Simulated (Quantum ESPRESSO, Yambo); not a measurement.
Two runs on NaF (Villiaumite).

The database entry behind the starting cell differs from later determinations by our own check (0.1 to 0.3 % short, probably kX units), so it need not match the best structure at ambient conditions.

It takes space group Fm-3m (No. 225, cubic). Conventional cell: a = 4.620 Å, b = 4.620 Å, c = 4.620 Å, α = 90.00°, β = 90.00°, γ = 90.00°. Nearest to Na lie 6 F at 2.31 Å. Nearest to F lie 6 Na at 2.31 Å. Farther neighbours and most contacts between anions are not listed.

```xyz
2
Lattice="0.0000 2.3100 2.3100 2.3100 0.0000 2.3100 2.3100 2.3100 0.0000" Properties=species:S:1:pos:R:3 pbc="T T T"
Na    0.0000    0.0000    0.0000
F     2.3100    2.3100    2.3100
```

The cell and positions come from the Crystallography Open Database and are kept as given unless a step says otherwise.

The first (Yambo, G0W0 on PBE, norm-conserving files, 4×4×4 mesh, 110 bands, screening to 210.9 eV, Godby-Needs plasmon pole) moved the gap on the mesh from 6.39 eV to 10.48 eV.

Q: What gap does the second give (Yambo, evGW0 on PBE, norm-conserving files, 4×4×4 mesh, 110 bands, screening to 210.9 eV, Godby-Needs plasmon pole, carried to self-consistency)?

10.81 eV, that is +0.33 eV from the first. Updating the levels in G widens the gap a little.

The 4×4×4 mesh is coarse for this cell, which bears on the long-range parts of exchange and screening.

Measured cost of this study's runs, whether or not they are used above (PBE, NaF, 2 atoms, cutoff 76 Ry), all on 4 MPI ranks of Arm Neoverse V1, shared host:

| program | run | k-mesh | bands | wall time |
| --- | --- | --- | --- | --- |
| Quantum ESPRESSO's pw.x | SCF | 8×8×8 | – | 3.6 s |
| Quantum ESPRESSO's pw.x | states at fixed density | 4×4×4 | 110 | 3.6 s |

Each time is that of one step. Some steps read the files of earlier runs, which need not all be listed here.

[Paths, hosts, dates, memory and timing lines, banners, echoed tables and standing remarks are left out of the program output.]

[Logs are printed without paths, hosts, clocks, repeated set-up lines and the standing remarks that a program may print on its own settings, such as how far it seeks lower states.]

[Runs of the session that timed out or met a known fault of the program may be left out.]

[Hosts, paths, dates, database ids (printed as entryN), source tags and the programs' standing remarks are cut or masked in the printed files.]

[This study's Quantum ESPRESSO runs used version 7.5.]
